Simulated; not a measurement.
# Magnetic state of NiS in P6_3mc, not its usual structure from several starts

Aim: find out whether NiS in P6_3mc, not its usual structure carries moments, and which collinear order costs least.

Method: PBEsol with U = 6 eV on Ni d; plane-wave spin-polarised DFT, collinear, PAW, self-consistent single point; PAW set soft_1.

This is a report of a sequence of runs, with most program output left out.

In doubt: warnings of the run leave room for a lower electronic state (step 2), so energies may not be the lowest and differences between runs may mislead.

### 1. Starting point

Symmetry: P6_3mc, No. 186, hexagonal system. Conventional cell: a = 3.446 Å, b = 3.446 Å, c = 5.405 Å, α = 90.00°, β = 90.00°, γ = 120.00°. Nearest to Ni lie 6 S at 2.33 to 2.48 Å. Nearest to S lie 6 Ni at 2.33 to 2.48 Å. Farther neighbours and most contacts between anions are not listed.

As a file:

```cif
data_structure
_symmetry_space_group_name_H-M 'P6_3mc'
_symmetry_Int_Tables_number 186
_cell_length_a 3.4456
_cell_length_b 3.4456
_cell_length_c 5.4050
_cell_angle_alpha 90.000
_cell_angle_beta 90.000
_cell_angle_gamma 120.000
_cell_volume 55.57
loop_
_atom_site_label
_atom_site_type_symbol
_atom_site_symmetry_multiplicity
_atom_site_Wyckoff_symbol
_atom_site_fract_x
_atom_site_fract_y
_atom_site_fract_z
_atom_site_occupancy
Ni1 Ni 2 a 0.00000 0.00000 0.00000 1
S1 S 2 b 0.33333 0.66667 0.27500 1
```

### 2. Start 1: ferro ++

The first start has every moment pointing the same way.

File input.yaml:

```yaml
crystal:
  lattice:
    - [3.4456, 0.0, 0.0]
    - [-1.7228, 2.9839771313, 0.0]
    - [0.0, 0.0, 5.405]
  atoms:
    - { symbol: Ni, position: [0.0, 0.0, 0.0], spin: 2.0 }
    - { symbol: Ni, position: [0.0, 0.0, 0.5], spin: 2.0 }
    - { symbol: S, position: [0.3333333333, 0.6666666667, 0.275] }
    - { symbol: S, position: [0.6666666667, 0.3333333333, 0.775] }
magnetization:
  spin_polarized: true
kpoints:
  mp_grid: { grid: [10, 10, 6] }
hamiltonian:
  xc: pbesol
  hubbard:
    sites: [{ species: Ni, l: d, u_eff: 6.0 }]
    projectors: ortho-atomic
  pseudopotentials: { kind: paw, paw: { folder: soft_1 }, xc_functional: pbe }
scf:
  occupations: { method: fermi_dirac, width: 0.05 }
checkpoint:
  write: ground.run
  compress: false
  write_wavefunctions: false
  write_every: 100000
```

Command:

```sh
> dft run input.yaml --threads 4 --pin off --max-ram 8192MiB --backend cpu --events-out ev --progress --plain --runs-dir out
```

Elapsed: 61 s, on 4 threads of Intel Xeon Platinum 8375C at 2.90GHz (Ice Lake), shared host; peak memory 2.1 GiB.

Site moment by atom:

```
atom  site moment (μB)
 Ni1              1.38
 Ni2              1.38
  S3              0.24
  S4              0.24
```

The run ends ferromagnetic, with moments up to 1.38 μB.

### 3. Run 2 (antiferro +−)

Opposed moments come next; the k mesh has the same density, so that energies compare.

The shells start from the occupation matrices of the lowest run so far, in the hope that the orders share one orbital state.

File input.yaml:

```yaml
crystal:
  lattice:
    - [3.4456, 0.0, 0.0]
    - [-1.7228, 2.9839771313, 0.0]
    - [0.0, 0.0, 5.405]
  atoms:
    - { symbol: Ni, position: [0.0, 0.0, 0.0], spin: 2.0 }
    - { symbol: Ni, position: [0.0, 0.0, 0.5], spin: -2.0 }
    - { symbol: S, position: [0.3333333333, 0.6666666667, 0.275] }
    - { symbol: S, position: [0.6666666667, 0.3333333333, 0.775] }
magnetization:
  spin_polarized: true
kpoints:
  mp_grid: { grid: [10, 10, 6] }
hamiltonian:
  xc: pbesol
  hubbard:
    occupation_matrices:
      a0_more:
        matrix:
          - [0.9913, 0.0001, 0.0001, -0.0001, -0.0002]
          - [0.0001, 0.989, 0.0009, 0.0008, -0.0031]
          - [0.0001, 0.0009, 0.988, -0.004, 0.0008]
          - [-0.0001, 0.0008, -0.004, 0.9898, 0.0005]
          - [-0.0002, -0.0031, 0.0008, 0.0005, 0.9903]
      a0_less:
        matrix:
          - [0.9838, -0.0021, -0.0012, -0.0009, -0.0015]
          - [-0.0021, 0.5325, -0.0638, -0.0446, -0.3278]
          - [-0.0012, -0.0638, 0.6061, -0.2762, -0.0446]
          - [-0.0009, -0.0446, -0.2762, 0.7837, -0.0312]
          - [-0.0015, -0.3278, -0.0446, -0.0312, 0.7476]
      a1_more:
        matrix:
          - [0.9913, -0.0001, -0.0001, -0.0001, -0.0002]
          - [-0.0001, 0.989, 0.0009, -0.0008, 0.0031]
          - [-0.0001, 0.0009, 0.988, 0.004, -0.0008]
          - [-0.0001, -0.0008, 0.004, 0.9898, 0.0005]
          - [-0.0002, 0.0031, -0.0008, 0.0005, 0.9903]
      a1_less:
        matrix:
          - [0.9838, 0.0021, 0.0012, -0.0009, -0.0015]
          - [0.0021, 0.5325, -0.0638, 0.0446, 0.3278]
          - [0.0012, -0.0638, 0.6061, 0.2762, 0.0446]
          - [-0.0009, 0.0446, 0.2762, 0.7837, -0.0312]
          - [-0.0015, 0.3278, 0.0446, -0.0312, 0.7476]
    sites:
      - { site: 0, l: d, u_eff: 6.0, starting_ns: [{ spin: up, occupation_matrix: a0_more }, { spin: down, occupation_matrix: a0_less }] }
      - { site: 1, l: d, u_eff: 6.0, starting_ns: [{ spin: up, occupation_matrix: a1_less }, { spin: down, occupation_matrix: a1_more }] }
    projectors: ortho-atomic
  pseudopotentials: { kind: paw, paw: { folder: soft_1 }, xc_functional: pbe }
scf:
  occupations: { method: fermi_dirac, width: 0.05 }
  lower_state_search: "off"
checkpoint:
  write: ground.run
  compress: false
  write_wavefunctions: false
  write_every: 100000
```

It took 36 s on 4 threads; peak memory 1.1 GiB; 2.3 min of CPU time.

Site moment by atom:

```
atom  site moment (μB)
 Ni1              1.29
 Ni2             -1.29
  S3             -0.02
  S4              0.02
```

The run ends antiferromagnetic, with moments up to 1.29 μB, 136 meV an atom below the first run in free energy.

### 4. Run 3 (antiferro q=(0,1/2,0) +−+−)

Wavevectors q are in fractions of the reciprocal vectors of the first cell as typed.

To compare like with like, the orbital state of the lowest run so far is carried over.

This order needs a doubled cell of 8 atoms.

File input.yaml:

```yaml
crystal:
  lattice:
    - [3.4456, 0.0, 0.0]
    - [-3.4456, 5.9679542626, 0.0]
    - [0.0, 0.0, 5.405]
  atoms:
    - { symbol: Ni, position: [0.0, 0.0, 0.0], spin: 2.0 }
    - { symbol: Ni, position: [0.0, 0.5, 0.0], spin: -2.0 }
    - { symbol: Ni, position: [0.0, 0.0, 0.5], spin: 2.0 }
    - { symbol: Ni, position: [0.0, 0.5, 0.5], spin: -2.0 }
    - { symbol: S, position: [0.3333333333, 0.3333333334, 0.275] }
    - { symbol: S, position: [0.3333333333, 0.8333333333, 0.275] }
    - { symbol: S, position: [0.6666666667, 0.1666666666, 0.775] }
    - { symbol: S, position: [0.6666666667, 0.6666666666, 0.775] }
magnetization:
  spin_polarized: true
kpoints:
  mp_grid: { grid: [10, 5, 6] }
hamiltonian:
  xc: pbesol
  hubbard:
    occupation_matrices:
      a0_more:
        matrix:
          - [0.9898, 0.0, 0.0, 0.0, 0.0]
          - [0.0, 0.987, 0.0, 0.0, -0.0024]
          - [0.0, 0.0, 0.987, -0.0024, 0.0]
          - [0.0, 0.0, -0.0024, 0.9887, 0.0]
          - [0.0, -0.0024, 0.0, 0.0, 0.9887]
      a0_less:
        matrix:
          - [0.984, 0.0, 0.0, 0.0, 0.0]
          - [0.0, 0.5799, 0.0, 0.0, -0.2904]
          - [0.0, 0.0, 0.5799, -0.2904, 0.0]
          - [0.0, 0.0, -0.2904, 0.7804, 0.0]
          - [0.0, -0.2904, 0.0, 0.0, 0.7803]
      a1_more:
        matrix:
          - [0.9898, 0.0, 0.0, 0.0, 0.0]
          - [0.0, 0.987, 0.0, 0.0, 0.0024]
          - [0.0, 0.0, 0.987, 0.0024, 0.0]
          - [0.0, 0.0, 0.0024, 0.9887, 0.0]
          - [0.0, 0.0024, 0.0, 0.0, 0.9887]
      a1_less:
        matrix:
          - [0.984, 0.0, 0.0, 0.0, 0.0]
          - [0.0, 0.5799, 0.0, 0.0, 0.2904]
          - [0.0, 0.0, 0.5799, 0.2904, 0.0]
          - [0.0, 0.0, 0.2904, 0.7804, 0.0]
          - [0.0, 0.2904, 0.0, 0.0, 0.7803]
    sites:
      - { site: 0, l: d, u_eff: 6.0, starting_ns: [{ spin: up, occupation_matrix: a0_more }, { spin: down, occupation_matrix: a0_less }] }
      - { site: 1, l: d, u_eff: 6.0, starting_ns: [{ spin: up, occupation_matrix: a0_less }, { spin: down, occupation_matrix: a0_more }] }
      - { site: 2, l: d, u_eff: 6.0, starting_ns: [{ spin: up, occupation_matrix: a1_more }, { spin: down, occupation_matrix: a1_less }] }
      - { site: 3, l: d, u_eff: 6.0, starting_ns: [{ spin: up, occupation_matrix: a1_less }, { spin: down, occupation_matrix: a1_more }] }
    projectors: ortho-atomic
  pseudopotentials: { kind: paw, paw: { folder: soft_1 }, xc_functional: pbe }
scf:
  occupations: { method: fermi_dirac, width: 0.05 }
  lower_state_search: "off"
checkpoint:
  write: ground.run
  compress: false
  write_wavefunctions: false
  write_every: 100000
```

It took 36 s on 4 threads; peak memory 1.1 GiB.

Site moment by atom:

```
atom  site moment (μB)
 Ni1              1.29
 Ni2             -1.29
 Ni3              1.29
 Ni4             -1.29
  S5             -0.09
  S6              0.09
  S7              0.09
  S8             -0.09
```

The run ends antiferromagnetic, with moments up to 1.29 μB, 79.7 meV an atom below the first run in free energy.

### 5. Order 4, typed as antiferro q=(0,0,1/2) +−+−

A self-consistent run from these starting moments shows which magnetic state they lead to.

To compare like with like, the orbital state of the lowest run so far is carried over.

This order needs a doubled cell of 8 atoms.

This run holds the same structure in another cell (b 6.891 → 3.446 Å, c 5.405 → 10.810 Å).

input.yaml, as its differences from that of step 4:

```diff
@@ -3,13 +3,13 @@
     - [3.4456, 0.0, 0.0]
-    - [-3.4456, 5.9679542626, 0.0]
-    - [0.0, 0.0, 5.405]
+    - [-1.7228, 2.9839771313, 0.0]
+    - [0.0, 0.0, 10.81]
   atoms:
     - { symbol: Ni, position: [0.0, 0.0, 0.0], spin: 2.0 }
-    - { symbol: Ni, position: [0.0, 0.5, 0.0], spin: -2.0 }
-    - { symbol: Ni, position: [0.0, 0.0, 0.5], spin: 2.0 }
-    - { symbol: Ni, position: [0.0, 0.5, 0.5], spin: -2.0 }
-    - { symbol: S, position: [0.3333333333, 0.3333333334, 0.275] }
-    - { symbol: S, position: [0.3333333333, 0.8333333333, 0.275] }
-    - { symbol: S, position: [0.6666666667, 0.1666666666, 0.775] }
-    - { symbol: S, position: [0.6666666667, 0.6666666666, 0.775] }
+    - { symbol: Ni, position: [0.0, 0.0, 0.5], spin: -2.0 }
+    - { symbol: Ni, position: [0.0, 0.0, 0.25], spin: 2.0 }
+    - { symbol: Ni, position: [0.0, 0.0, 0.75], spin: -2.0 }
+    - { symbol: S, position: [0.3333333333, 0.6666666667, 0.1375] }
+    - { symbol: S, position: [0.3333333333, 0.6666666667, 0.6375] }
+    - { symbol: S, position: [0.6666666667, 0.3333333333, 0.3875] }
+    - { symbol: S, position: [0.6666666667, 0.3333333333, 0.8875] }
 magnetization:
@@ -17,3 +17,3 @@
 kpoints:
-  mp_grid: { grid: [10, 5, 6] }
+  mp_grid: { grid: [10, 10, 3] }
 hamiltonian:
```

Run time: 33 s. Hardware: 4 threads; peak memory 1.2 GiB; 2.1 min of CPU time.

The run ends antiferromagnetic, with moments up to 1.36 μB, 86.8 meV an atom below the first run in free energy.

### 6. Order 5, typed as antiferro q=(0,1/2,0) +−−+

The density is converged from the given moments; the state reached depends on that start.

The shells start from the occupation matrices of the lowest run so far, in the hope that the orders share one orbital state.

This order needs a doubled cell of 8 atoms.

input.yaml, as its differences from that of step 5:

```diff
@@ -3,13 +3,13 @@
     - [3.4456, 0.0, 0.0]
-    - [-1.7228, 2.9839771313, 0.0]
-    - [0.0, 0.0, 10.81]
+    - [-3.4456, 5.9679542626, 0.0]
+    - [0.0, 0.0, 5.405]
   atoms:
     - { symbol: Ni, position: [0.0, 0.0, 0.0], spin: 2.0 }
+    - { symbol: Ni, position: [0.0, 0.5, 0.0], spin: -2.0 }
     - { symbol: Ni, position: [0.0, 0.0, 0.5], spin: -2.0 }
-    - { symbol: Ni, position: [0.0, 0.0, 0.25], spin: 2.0 }
-    - { symbol: Ni, position: [0.0, 0.0, 0.75], spin: -2.0 }
-    - { symbol: S, position: [0.3333333333, 0.6666666667, 0.1375] }
-    - { symbol: S, position: [0.3333333333, 0.6666666667, 0.6375] }
-    - { symbol: S, position: [0.6666666667, 0.3333333333, 0.3875] }
-    - { symbol: S, position: [0.6666666667, 0.3333333333, 0.8875] }
+    - { symbol: Ni, position: [0.0, 0.5, 0.5], spin: 2.0 }
+    - { symbol: S, position: [0.3333333333, 0.3333333334, 0.275] }
+    - { symbol: S, position: [0.3333333333, 0.8333333333, 0.275] }
+    - { symbol: S, position: [0.6666666667, 0.1666666666, 0.775] }
+    - { symbol: S, position: [0.6666666667, 0.6666666666, 0.775] }
 magnetization:
@@ -17,3 +17,3 @@
 kpoints:
-  mp_grid: { grid: [10, 10, 3] }
+  mp_grid: { grid: [10, 5, 6] }
 hamiltonian:
@@ -53,4 +53,4 @@
       - { site: 1, l: d, u_eff: 6.0, starting_ns: [{ spin: up, occupation_matrix: a0_less }, { spin: down, occupation_matrix: a0_more }] }
-      - { site: 2, l: d, u_eff: 6.0, starting_ns: [{ spin: up, occupation_matrix: a1_more }, { spin: down, occupation_matrix: a1_less }] }
-      - { site: 3, l: d, u_eff: 6.0, starting_ns: [{ spin: up, occupation_matrix: a1_less }, { spin: down, occupation_matrix: a1_more }] }
+      - { site: 2, l: d, u_eff: 6.0, starting_ns: [{ spin: up, occupation_matrix: a1_less }, { spin: down, occupation_matrix: a1_more }] }
+      - { site: 3, l: d, u_eff: 6.0, starting_ns: [{ spin: up, occupation_matrix: a1_more }, { spin: down, occupation_matrix: a1_less }] }
     projectors: ortho-atomic
```

The job ended after 29 s (4 threads; peak memory 1.1 GiB).

The run ends antiferromagnetic, with moments up to 1.37 μB, 75.9 meV an atom below the first run in free energy.

### 7. Order 6, typed as ferro ++

An open shell under U can end in several orbital states, so this order is run again from the occupation matrices of the lowest run so far.

File input.yaml:

```yaml
crystal:
  lattice:
    - [3.4456, 0.0, 0.0]
    - [-1.7228, 2.9839771313, 0.0]
    - [0.0, 0.0, 5.405]
  atoms:
    - { symbol: Ni, position: [0.0, 0.0, 0.0], spin: 2.0 }
    - { symbol: Ni, position: [0.0, 0.0, 0.5], spin: 2.0 }
    - { symbol: S, position: [0.3333333333, 0.6666666667, 0.275] }
    - { symbol: S, position: [0.6666666667, 0.3333333333, 0.775] }
magnetization:
  spin_polarized: true
kpoints:
  mp_grid: { grid: [10, 10, 6] }
hamiltonian:
  xc: pbesol
  hubbard:
    occupation_matrices:
      a0_more:
        matrix:
          - [0.9898, 0.0, 0.0, 0.0, 0.0]
          - [0.0, 0.987, 0.0, 0.0, -0.0024]
          - [0.0, 0.0, 0.987, -0.0024, 0.0]
          - [0.0, 0.0, -0.0024, 0.9887, 0.0]
          - [0.0, -0.0024, 0.0, 0.0, 0.9887]
      a0_less:
        matrix:
          - [0.984, 0.0, 0.0, 0.0, 0.0]
          - [0.0, 0.5799, 0.0, 0.0, -0.2904]
          - [0.0, 0.0, 0.5799, -0.2904, 0.0]
          - [0.0, 0.0, -0.2904, 0.7804, 0.0]
          - [0.0, -0.2904, 0.0, 0.0, 0.7803]
      a1_more:
        matrix:
          - [0.9898, 0.0, 0.0, 0.0, 0.0]
          - [0.0, 0.987, 0.0, 0.0, 0.0024]
          - [0.0, 0.0, 0.987, 0.0024, 0.0]
          - [0.0, 0.0, 0.0024, 0.9887, 0.0]
          - [0.0, 0.0024, 0.0, 0.0, 0.9887]
      a1_less:
        matrix:
          - [0.984, 0.0, 0.0, 0.0, 0.0]
          - [0.0, 0.5799, 0.0, 0.0, 0.2904]
          - [0.0, 0.0, 0.5799, 0.2904, 0.0]
          - [0.0, 0.0, 0.2904, 0.7804, 0.0]
          - [0.0, 0.2904, 0.0, 0.0, 0.7803]
    sites:
      - { site: 0, l: d, u_eff: 6.0, starting_ns: [{ spin: up, occupation_matrix: a0_more }, { spin: down, occupation_matrix: a0_less }] }
      - { site: 1, l: d, u_eff: 6.0, starting_ns: [{ spin: up, occupation_matrix: a1_more }, { spin: down, occupation_matrix: a1_less }] }
    projectors: ortho-atomic
  pseudopotentials: { kind: paw, paw: { folder: soft_1 }, xc_functional: pbe }
scf:
  occupations: { method: fermi_dirac, width: 0.05 }
  lower_state_search: "off"
checkpoint:
  write: ground.run
  compress: false
  write_wavefunctions: false
  write_every: 100000
```

It took 14 s on 4 threads; peak memory 0.63 GiB.

The run ends ferromagnetic, with moments up to 1.45 μB, 3.58 meV an atom above the first run in free energy.

It lies 3.58 meV an atom above the earlier run of this order.

For the largest site moment, step 2 gave 1.38 μB; this run, with lower state search off and start orbitals matrices of the lowest run, gives 1.45 μB (+5 %).

### 8. Ranking

Lowest of the starts tried; no proof of the ground state. Ranking, by row:

```
               typed order        final state  order kept  energy over the lowest (meV an atom)  energy (meV a magnetic atom)  largest moment (μB)  net moment (μB a cell)  atoms
              antiferro +-  antiferromagnetic         yes                                     0                             0                1.289                       0      4
antiferro q=(0,0,1/2) +-+-  antiferromagnetic         yes                                 49.34                         98.69                1.362                       0      8
antiferro q=(0,1/2,0) +-+-  antiferromagnetic         yes                                 56.39                         112.8                 1.29                       0      8
antiferro q=(0,1/2,0) +--+  antiferromagnetic         yes                                 60.16                         120.3                1.374                       0      8
                  ferro ++      ferromagnetic         yes                                 136.1                         272.2                 1.38                   3.498      4
```

### 9. Against a Heisenberg model

Couplings from a run on the lowest state (constrained moments), the nearest shells, then any above a tenth of the largest J:

```
 pair  distance (Å)  mean J (meV)  range within the shell (meV)
Ni–Ni          2.70         -8.39                             0
Ni–Ni          3.45          1.80                             0
Ni–Ni          4.38         -5.30                             0
Ni–Ni          5.41       -0.0863                             0
Ni–Ni          5.97       -0.0584                             0
Ni–Ni          6.41         0.371                             0
Ni–Ni          6.55        0.0267                          0.14
Ni–Ni          6.89        -0.379                             0
Ni–Ni          8.05        -0.625                           1.8
```

With E = −Σ J e·e over ordered pairs, summed pair by pair out to 10.64 Å, the orders cost (meV a magnetic atom):

```
               typed order  self-consistent  from the couplings
              antiferro +-              0.0                 0.0
antiferro q=(0,0,1/2) +-+-             98.7                81.3
antiferro q=(0,1/2,0) +-+-            112.8                87.7
antiferro q=(0,1/2,0) +--+            120.3                94.6
                  ferro ++            272.2               164.0
```

### 10. Outcome

```
lowest state found                : antiferromagnetic (typed antiferro +−)
largest site moment in that state : 1.29 μB
net moment a cell in that state   : 0 μB
next state                        : antiferromagnetic, 98.7 meV a magnetic atom higher
```

Of the runs that finished, the antiferromagnetic state from the start «antiferro +−» lies lowest, with moments up to 1.29 μB, 99 meV a magnetic atom below the next, another antiferromagnetic state. The couplings rank the orders as the self-consistent runs do; the largest miss is 108 meV, on an order at 272 meV.

Caveats: Only free energies at a smearing of 0.05 eV are compared; with states at the Fermi level the differences shift at zero width. Only 5 distinct end states were reached, which is no proof of the ground state: further patterns and wavevectors are not in the ranking. The cell is a database entry; whether it is the phase that this substance takes at low temperature was not checked, so the results belong to this structure alone. The program's own search for lower states was off in the run that this rests on.

[Logs and program files are shortened in this print: banners, set-up blocks, solver, clock and traceback lines can be left out without a mark of their own.]

[Logs are printed without paths, hosts, clocks, repeated set-up lines and the standing remarks that a program may print on its own settings, such as how far it seeks lower states.]

[Hosts, paths, dates, database ids (printed as entryN), source tags and the programs' standing remarks are cut or masked in the printed files.]

[Where a cell is said to come from a database of computed structures, the database is the Materials Project.]
